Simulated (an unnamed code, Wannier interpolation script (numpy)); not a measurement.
# Co: Hall response at cheaper and tighter settings

Aim: repeat the whole chain for Co with tighter settings, and see what each step buys.

Program: the unnamed code. Level of theory: PBE, plane waves, spinors with spin–orbit coupling; Wannier interpolation. Results are calculated unless marked as measured.

**What experiment says.** Anomalous Hall conductivity: 480 S/cm (counted along the magnetisation); hexagonal cobalt, as quoted in X. Wang, D. Vanderbilt, J. R. Yates and I. Souza, arXiv:0708.0858 (2007), Table II.

### Step 1. The starting structure

It takes space group P6_3/mmc (No. 194, hexagonal). The conventional cell has a = 2.507 Å, b = 2.507 Å, c = 4.070 Å, α = 90.00°, β = 90.00°, γ = 120.00°. Nearest to Co lie 12 Co at 2.50 to 2.51 Å.

The cell is taken from the Crystallography Open Database. 

### Step 2. The state with spin–orbit coupling, the unnamed code

Without spin–orbit coupling the anomalous Hall conductivity of a collinear magnet vanishes, so the run uses two-component states. It also sets the energy scale for the windows of the Wannier step. With the coupling on, the direction of the moments lowers the symmetry and decides which components may be finite. A path through the zone is solved too, as a test for the model.

Starting order: parallel moments, majority spin along (0.00, 0.00, 1.00).

File input.yaml:

```yaml
crystal:
  lattice:
    - [2.5074, 0.0, 0.0]
    - [-1.2537, 2.1714720974, 0.0]
    - [0.0, 0.0, 4.0699]
  atoms:
    - { symbol: Co, position: [0.3333333333, 0.6666666667, 0.25], spin: 2.0, spin_axis: [0.0, 0.0, 1.0] }
    - { symbol: Co, position: [0.6666666667, 0.3333333333, 0.75], spin: 2.0, spin_axis: [0.0, 0.0, 1.0] }
kpoints:
  mp_grid: { grid: [8, 8, 4] }
  band_path:
    path:
      - [0.0, 0.0, 0.0]
      - [0.5, 0.0, 0.0]
      - [0.3333333333, 0.3333333333, 0.0]
      - [0.0, 0.0, 0.0]
      - [0.0, 0.0, 0.5]
      - [0.5, 0.0, 0.5]
    npoints: 15
scf:
  occupations: { method: fermi_dirac, width: 0.05 }
  n_extra_bands: 20
  max_iter: 120
hamiltonian:
  xc: pbe
  pseudopotentials: { kind: nc_fr }
magnetization:
  noncollinear: true
  spin_orbit: true
basis:
  ecutwfc: 910.0
output:
  write_bands: true
  eigenvalues: true
checkpoint:
  write: ck
```

Launch:

```
$ dft run input.yaml --threads 2 --pin off --max-ram 5120MiB --backend cpu --events-out ev --progress --plain --runs-dir out
```

Numbers of over 12 decimals in the logs are rounded to 6 here.

The log of the run:

```text
Warning: basis.ecutwfc = 910 eV is below the records' recommended 1306.14654 eV, and the density's cutoff is lower with it unless basis.ecutrho_ratio is high enough to keep the records' density cutoff: compare with a run at a higher cutoff
scf.n_extra_bands = 20 over 34 filled bands (N_el = 34.0): the run solves 54 bands
Engine: dft, aarch64-unknown-linux-gnu
Pseudopotentials: kind: nc_fr
[...]
k-point 0: bands = [... 30 lower, 17.8968, 17.9082, 18.1000, 18.2424, 18.4099, 18.5540, 18.5724, 18.6483, ... 16 higher]
  k-point 1: bands = [... 30 lower, 17.6463, 17.7415, 17.7965, 17.8338, 17.9494, 18.0722, 18.9254, 18.9717, ... 16 higher]
  k-point 2: bands = [... 30 lower, 17.5121, 17.5121, 17.7541, 17.7541, 17.8359, 17.8359, 19.4440, 19.4440, ... 16 higher]
  k-point 29: bands = [... 30 lower, 17.8543, 17.8712, 18.5969, 18.6925, 19.8257, 19.8435, 23.2267, 23.2360, ... 16 higher]
[key lines of the parts left out:]
SCF converged after 12 iterations
Magnetization: |M| = 3.2406 μB,  M = (-0.0000, -0.0000, +3.2406) μB
Free energy (F): -8325.693340 eV
Fermi energy:    18.766818 eV
```

It took 40 s on 2 threads of Arm Neoverse V1, shared host; peak memory 0.49 GiB; 77 s of CPU time.

Read from the output:

```yaml
fermi_energy: 18.77 eV
magnetization: 3.241 μB
```

The run ends ferromagnetic, in the typed pattern.

The cutoff lies under the one recommended for these potentials, to save time; total energies need not be converged at it.

### Step 3. Wannier functions

Hall sums need up to millions of k-points, far too many to solve directly. Wannier functions carry the Hamiltonian from a coarse mesh to any point. States in the frozen window are kept exactly on the mesh, and the wide outer window gives the s and p orbitals states to project on.

Trial orbitals: Co 4s, Co 4p and Co 3d (36 spinor functions). The windows are counted from the Fermi energy of the run before: outer to 48.0 eV above it, frozen to 2.0 eV.

input.yaml, the sections that differ from step 2:

```yaml
kpoints:
  mp_grid: { grid: [8, 8, 4] }
checkpoint:
  read: ck
  post_process_only: true
output:
  wannier:
    kmesh: [5, 5, 3]
    projections:
      - { species: Co, l: s, shell: 4 }
      - { species: Co, l: p, shell: 4 }
      - { species: Co, l: d, shell: 3 }
    seedname: w
    disentanglement:
      window: [9.63, 66.77]
      frozen_window: [9.63, 20.77]
      conv_tol: 1.0e-07
      mix: 1.0
    minimise: true
    conv_tol: 1.0e-05
    max_iter: 1500
    write_tb: true
    ahc: { kmesh: [20, 20, 12], sigma_tolerance_s_per_cm: 50.0 }
# crystal, scf, hamiltonian, magnetization, basis: as in step 2
```

The log of the run:

```text
[...]
Co: the file doesn't list 4p, so it is added from the neutral free atom
[...]
Crystal: 2 atoms, lattice volume = 22.160 Å³
Basis set: ecut = 910 eV, 1389 PW (Γ)
Bands: 54, of which v1, the nominal top of the filled ones, is band 34 counted from 1 (33 counted from 0)
Symmetry: 12 space group operations + 12 with time reversal
[...]
k-points: 30 of 256 (time reversal used)
[...]
WARN: <dir> 1534 periodic images of 1514 elements of H(R) lie 4.88e-4 to 1.95e-3 Å beyond their element's nearest image, near the 9.77e-4 Å window within which an element is shared among its images; whether they share it moves the interpolated H(k) by 1.1e-1 eV (Frobenius norm, root mean square over the Brillouin zone); at the model's own mesh points H(k) does not change
[key lines of the parts left out:]
Magnetization: |M| = 3.2406 μB,  M = (-0.0000, +0.0000, +3.2406) μB
Free energy (F): -8325.693340 eV
Fermi energy:    18.766818 eV
```

Wall time 4.8 min (2 threads); peak memory 0.92 GiB.

Read from the output:

| Quantity | Value |
| --- | --- |
| gauge-invariant spread | 19.19 Å² |
| total spread | 24.70 Å² |
| line searches of the spread | 64 |
| subspace iterations | 234 |
| mean miss of frozen states between mesh points | 0.008845 eV |

### Step 4. Sums over the zone

Now the model is summed over the zone. Several meshes show the convergence; the finer ones use the symmetry of the state to skip equivalent points.

A script picks the subspace from the projections, lowers the spread by a short descent, and takes spin and orbital operators from the orthonormalised projections. Pairs of states closer than 0.02 eV are damped in the spin and orbital sums (the key broadening serves the optics alone). Meshes are rounded to multiples of the Wannier mesh, and the results are averaged over the point group, which imposes its zeros and equalities. The tops of the windows are set anew from the energies on the Wannier mesh. The key l_leaves_out drops the listed p shells from the orbital operator. Vectors are given as (σ_yz, σ_zx, σ_xy). The axis is that of the majority spin, which the programs print as a positive magnetization (up less down electrons); the magnetic moment of electrons points against their spin, so papers that count along it give the other sign.

File berry.in:

```
seed = w
model = projections
fermi_energy = 18.76682
temperature = 100
threads = 2
electrons = 18
moments = -0.000 -0.000 1.640  -0.000 0.000 1.640
meshes = 20 20 12  45 45 27  70 70 42
reduce_mesh = true
outer_window = 9.63 66.23
frozen_window = 9.63 20.77
subspace_iterations = 15
spread_steps = 150
start = atomic
l_leaves_out = 3 4  # p shells of the metals
broadening = 0.2
plane = -0.5 -0.0 -0.5  1 0 0  0 0 1
plane_points = 61
node_window = 0.2
node_mesh = 14
tight_binding_limit = true
bands_file = bands.tsv
path = 0 0 0  0.5 -0 0  0.33333333 0.33333333 0  0 0 0  0 0 0.5  0.5 -0 0.5
check_window = 1.5
```

Launch:

```
$ python berry.py berry.in
```

The log of the run:

```text
Wannier interpolation of Berry-phase quantities

 bands 86, functions 36, k-points 75 (5 5 3), neighbours 8
 states in the outer window: 60 to 68; frozen: 20 to 24
 subspace: Omega_I = 19.2246 A^2 after 15 iterations; least singular value of the projections 7.85e-02; spread descent 150 steps; share on the trial orbitals 0.9890
 total spread 24.9859 A^2
   n      centre (A)                     spread (A^2)
   1   -0.2628    1.7915    1.3637     0.8098
   2   -0.3017    1.8015    1.3357     0.8160
   3    1.5534    0.3939    3.3842     0.8080
   4    1.6292    0.3742    3.3488     0.8402
   5   -0.1578    1.8063    0.6148     0.8225
   6   -0.0764    1.8114    0.5937     0.8278
[...]
sums are averaged over 24 operations of the point group (12 with time reversal)
 Fermi level of the model for 18 electrons at 100 K: 18.7445 eV (-22 meV from the typed one)

 bands on the path within 1.5 eV of the Fermi level: miss against the run's own, r.m.s. 24.3 meV, largest 289 meV (1622 levels)
 model ready after 34 s

 anomalous Hall conductivity at the Fermi level (S/cm)
   mesh            T = 0: yz          zx          xy    |  T: yz          zx          xy       seconds   points summed
   20   20   12          0.0         0.0      -692.3  |         0.0         0.0      -637.7      12.1      4800
   45   45   27          0.0         0.0      -203.6  |         0.0         0.0      -272.7      11.0      4500
   70   70   42          0.0         0.0      -236.1  |         0.0         0.0      -198.4      34.9     14400
 mesh 20 20 12: spin Hall z:xy x:yz y:zx    -156.9     634.6    -110.9; orbital    1584.7    1944.8    2171.0; Nernst   0.000   0.000  -2.590
 mesh 45 45 27: spin Hall z:xy x:yz y:zx      -9.6     700.3     -79.1; orbital    1694.3    1948.6    1979.7; Nernst   0.000   0.000   0.421
 mesh 70 70 42: spin Hall z:xy x:yz y:zx      -6.5     988.4    -124.1; orbital    1751.6    1954.9    1844.9; Nernst   0.000   0.000  -1.165
 without the off-diagonal position elements, mesh 45 45 27, at T:         0.0         0.0      -274.2
 largest part removed by the averaging on the shifted mesh 20 20 12 (noise of model and mesh): ahc 80, shc 125, ohc 457

 at the Fermi level, T = 100 K: states below 18.002, density of states 1.723 /eV a cell
 anomalous Nernst conductivity yz zx xy (A/(m K)):     0.000     0.000    -1.165
 plasma energies xx yy zz (eV):    5.730    5.730    6.329
 spin moment of the model (muB):    0.000    0.000    3.279
 orbital moment about the atoms (muB):   0.0000   0.0000   0.1772
 spin Hall conductivity ((hbar/e) S/cm); rows current, columns field
   x         0.0        0.0        0.0
             0.0        0.0      988.4
             0.0      124.1        0.0
   y         0.0        0.0     -988.4
             0.0        0.0        0.0
          -124.1        0.0        0.0
   z         0.0       -6.5        0.0
             6.5        0.0        0.0
             0.0        0.0        0.0
 orbital (atom-centred) Hall conductivity ((hbar/e) S/cm); rows current, columns field
   x         0.0        0.0        0.0
             0.0        0.0     1954.9
             0.0    -1844.9        0.0
   y         0.0        0.0    -1954.9
             0.0        0.0        0.0
          1844.9        0.0        0.0
   z         0.0     1751.6        0.0
         -1751.6        0.0        0.0
             0.0        0.0        0.0
[...]
curvature map on 61 x 61 points: largest |Omega| x y z (A^2)      135.3      117.3      128.3

 touching points of neighbouring bands within 0.2 eV: 36 found (12 s; the search isn't exhaustive)
    k (fractional)              lower band  E-EF (eV)  Chern number
  -0.0092  -0.3223  -0.4928       18      -0.100 line or unresolved
  -0.3543  -0.0540   0.4422       18       0.126 line or unresolved
  -0.0510  -0.3556   0.4450       18       0.127 line or unresolved
  -0.0379   0.0820   0.1513       20      -0.079 line or unresolved
   0.0519  -0.4075  -0.4448       18       0.127       +1
  -0.3031  -0.0023  -0.4821       18      -0.163 line or unresolved
  -0.1616   0.0079   0.0982       20      -0.152 line or unresolved
  -0.3505   0.3480  -0.4871       18      -0.029 line or unresolved
  -0.1227   0.0433   0.2058       20       0.065 line or unresolved
   0.0347  -0.1229  -0.2111       20       0.053       -1
   0.2989  -0.3131  -0.4832       18      -0.155 line or unresolved
  -0.4127   0.0533  -0.4406       18       0.164 line or unresolved
   0.1204  -0.0367  -0.2038       20       0.067       -1
  -0.0892   0.1040  -0.1775       20       0.016 line or unresolved
   0.1091  -0.0764   0.1887       20       0.001       +1
   0.0019  -0.0093   0.0003       20      -0.173 line or unresolved
  -0.0454   0.1067   0.1882       20      -0.014 line or unresolved
   0.0043   0.4441   0.4998       17       0.084 line or unresolved
   0.0492   0.4269   0.4997       17       0.199 line or unresolved
   0.0095  -0.0048   0.0050       20      -0.173 line or unresolved
   0.4113  -0.0543   0.4421       18       0.157 line or unresolved
   0.4305  -0.0004   0.4993       16      -0.030       +1
   0.4272  -0.4473   0.4994       17       0.078 line or unresolved
  -0.0051   0.3295  -0.4923       18      -0.101 line or unresolved
  -0.4183   0.4160   0.4851       16      -0.087       +1
  -0.0547  -0.3544  -0.4418       18       0.138       +1
   0.4126  -0.3554  -0.4384       18       0.163       +1
  -0.3477   0.3966  -0.4568       18       0.077 line or unresolved
   0.3498   0.0537   0.4501       18       0.114 line or unresolved
  -0.4577  -0.4528   0.3763       16      -0.101       -1
  -0.4089   0.3528  -0.4421       18       0.136       +1
   0.3521  -0.4084  -0.4436       18       0.133 line or unresolved
  -0.4566  -0.0845   0.3869       16      -0.082       -1
  -0.0865  -0.4582   0.3814       16      -0.088       -1
   0.0890   0.4574   0.3746       16      -0.102       -1
  -0.4005   0.0565   0.4530       18       0.093 line or unresolved

 done after 119 s
```

Run time: 2 min. Hardware: 2 threads; peak memory 0.4 GiB.

Counting electrons on the dense mesh moves the Fermi energy by -22 meV from the typed one; the mesh and smearing of the self-consistent run and the miss of the model all enter. All sums of the script use the moved value.

The model follows the run's bands within 1.5 eV of the Fermi energy to 24 meV r.m.s. and 289 meV at worst, inside the 50 and 400 meV that were set as limits.

On the meshes from coarse to fine the Hall conductivity along the spin axis at 100 K reads -638, -273 and -198 S/cm. The last step changes it by about 37 %, so the sum is not converged.

On the meshes from coarse to fine the spin Hall component z:xy at 100 K reads -157, -10 and -6 (hbar/e) S/cm. The value is small, and the last step changes it by about 3.

T = 100 K, mesh [70, 70, 42]. Table of anomalous Hall conductivity, xy by shift of the Fermi energy, zero at the neutral filling:

```csv
shift of the Fermi energy (eV),"anomalous Hall conductivity, xy (S/cm)"
-1.50,47.3
-1.40,410
-1.30,-354
-1.20,-1684
-1.10,-1246
-1.00,-1065
-0.90,-1449
-0.80,-1982
-0.65,-1235
-0.55,-976
-0.45,-831
-0.35,-586
-0.25,-331
-0.15,-489
-0.05,-298
0.00,-198
0.05,-581
0.15,-498
0.25,-412
0.35,-126
0.45,-164
0.55,-85.9
0.65,499
0.80,306
0.90,91.2
1.00,421
1.10,1193
1.20,1087
1.30,1478
1.40,482
1.50,294
```

T = 100 K, mesh [70, 70, 42]. The spin Hall conductivity, z:xy by shift of the Fermi energy, zero at the neutral filling:

shift of the Fermi energy (eV), spin Hall conductivity, z:xy ((hbar/e) S/cm) and a bar from the least value:
```
    -1.50        -34 ######
    -1.40         67 #########
    -1.35        114 ##########
    -1.25        164 ###########
    -1.20         55 ########
    -1.10       -341 
    -1.00       -343 
    -0.95       -124 #####
    -0.85        263 #############
    -0.75       1098 ##############################
    -0.70        486 #################
    -0.60        -40 ######
    -0.55       -108 #####
    -0.45        -89 #####
    -0.35        -72 ######
    -0.30        -43 ######
    -0.20       -171 ####
    -0.10        -80 #####
    -0.05        -55 ######
     0.00         -6 #######
     0.05        -68 ######
     0.10        -67 ######
     0.20        -29 #######
     0.30        -17 #######
     0.35         22 ########
     0.45         89 #########
     0.55         98 #########
     0.60        161 ##########
     0.70        180 ###########
     0.75        241 ############
     0.85        234 ############
     0.95        144 ##########
     1.00        211 ############
     1.10        584 ###################
     1.20        768 #######################
     1.25        921 ##########################
     1.35        418 ################
     1.40        285 #############
     1.50        188 ###########
```

### Step 5. The state with spin–orbit coupling, the unnamed code

The chain is run anew with the cutoff, the self-consistent mesh, the Wannier mesh and the top of the frozen window raised together, so their effects aren't told apart.

Starting order: parallel moments, majority spin along (0.00, 0.00, 1.00).

input.yaml, the sections that differ from step 3:

```yaml
kpoints:
  mp_grid: { grid: [10, 10, 5] }
  band_path:
    path:
      - [0.0, 0.0, 0.0]
      - [0.5, 0.0, 0.0]
      - [0.3333333333, 0.3333333333, 0.0]
      - [0.0, 0.0, 0.0]
      - [0.0, 0.0, 0.5]
      - [0.5, 0.0, 0.5]
    npoints: 15
basis:
  ecutwfc: 1040.0
output:
  write_bands: true
  eigenvalues: true
checkpoint:
  write: ck
# crystal, scf, hamiltonian, magnetization: as in step 3
```

Launch:

```
$ dft run input.yaml --threads 2 --pin off --max-ram 5120MiB --backend cpu --events-out ev --progress --plain --runs-dir out
```

The log of the run:

```text
[...]
Crystal: 2 atoms, lattice volume = 22.160 Å³
Basis set: ecut = 1040 eV, 1737 PW (Γ)
Bands: 54, of which v1, the nominal top of the filled ones, is band 34 counted from 1 (33 counted from 0)
Symmetry: 12 space group operations + 12 with time reversal
[...]
k-points: 42 of 500 (time reversal used)
[...]
k-point 0: bands = [... 30 lower, 17.8593, 17.9170, 18.1329, 18.2755, 18.4062, 18.5418, 18.5981, 18.6740, ... 16 higher]
  k-point 1: bands = [... 30 lower, 17.6638, 17.7339, 17.8139, 17.8252, 18.0285, 18.1574, 18.8439, 18.8957, ... 16 higher]
  k-point 2: bands = [... 30 lower, 17.5630, 17.5734, 17.7348, 17.7943, 17.8297, 17.9335, 19.2772, 19.3184, ... 16 higher]
  k-point 41: bands = [... 30 lower, 17.7612, 17.9020, 18.4506, 18.8419, 19.7638, 19.9292, 22.7536, 23.6151, ... 16 higher]
[key lines of the parts left out:]
SCF converged after 10 iterations
Magnetization: |M| = 3.3780 μB,  M = (-0.0000, +0.0000, +3.3780) μB
Free energy (F): -8327.366389 eV
Fermi energy:    18.727513 eV
```

Wall time 56 s (2 threads); peak memory 0.54 GiB.

Read from the output:

```yaml
fermi_energy: 18.73 eV
magnetization: 3.378 μB
```

The run ends ferromagnetic, in the typed pattern.

Against the run before, the free energy moves by -837 meV an atom.

### Step 6. Wannier functions

The Wannier step is made anew for this run.

Trial orbitals: Co 4s, Co 4p and Co 3d (36 spinor functions). The windows are counted from the Fermi energy of the run before: outer to 48.0 eV above it, frozen to 3.0 eV.

input.yaml, the sections that differ from step 5:

```yaml
kpoints:
  mp_grid: { grid: [10, 10, 5] }
checkpoint:
  read: ck
  post_process_only: true
output:
  wannier:
    kmesh: [6, 6, 4]
    projections:
      - { species: Co, l: s, shell: 4 }
      - { species: Co, l: p, shell: 4 }
      - { species: Co, l: d, shell: 3 }
    seedname: w
    disentanglement:
      window: [9.63, 66.73]
      frozen_window: [9.63, 21.73]
      conv_tol: 1.0e-07
      mix: 1.0
    minimise: true
    conv_tol: 1.0e-05
    max_iter: 1500
    write_tb: true
    ahc: { kmesh: [18, 18, 12], sigma_tolerance_s_per_cm: 50.0 }
# crystal, scf, hamiltonian, magnetization, basis: as in step 5
```

The log of the run:

```text
[...]
Co: the file doesn't list 4p, so it is added from the neutral free atom
[...]
Crystal: 2 atoms, lattice volume = 22.160 Å³
Basis set: ecut = 1040 eV, 1737 PW (Γ)
Bands: 54, of which v1, the nominal top of the filled ones, is band 34 counted from 1 (33 counted from 0)
Symmetry: 12 space group operations + 12 with time reversal
[...]
k-points: 42 of 500 (time reversal used)
[...]
k-point 0: bands = [... 30 lower, 17.8593, 17.9170, 18.1329, 18.2755, 18.4062, 18.5418, 18.5981, 18.6740, ... 16 higher]
  k-point 1: bands = [... 30 lower, 17.6638, 17.7339, 17.8139, 17.8252, 18.0285, 18.1574, 18.8439, 18.8957, ... 16 higher]
  k-point 2: bands = [... 30 lower, 17.5630, 17.5734, 17.7348, 17.7943, 17.8297, 17.9335, 19.2772, 19.3184, ... 16 higher]
  k-point 41: bands = [... 30 lower, 17.7612, 17.9020, 18.4506, 18.8419, 19.7638, 19.9292, 22.7536, 23.6151, ... 16 higher]
[...]
[key lines of the parts left out:]
Magnetization: |M| = 3.3780 μB,  M = (-0.0000, +0.0000, +3.3780) μB
Free energy (F): -8327.366389 eV
Fermi energy:    18.727513 eV
```

Run time: 10 min. Hardware: 2 threads; peak memory 1.8 GiB.

Read from the output:

| Property | Result |
| --- | --- |
| gauge-invariant spread | 19.86 Å² |
| total spread | 25.53 Å² |
| line searches of the spread | 83 |
| subspace iterations | 229 |
| mean miss of frozen states between mesh points | 0.005647 eV |

The run warns that some states missed the solver's threshold; the test on the path below shows whether that reached the model.

[end of part 1 of 3]

[Logs and program files are shortened in this print: banners, set-up blocks, solver, clock and traceback lines can be left out without a mark of their own.]

[Logs are printed without paths, hosts, clocks, repeated set-up lines and the standing remarks that a program may print on its own settings, such as how far it seeks lower states.]

[Hosts, paths, dates, database ids (printed as entryN), source tags and the programs' standing remarks are cut or masked in the printed files.]

[Where a cell is said to come from a database of computed structures, the database is the Materials Project.]

[Lattice constants of own cells that a recipe calls measured were typed without a cited source.]
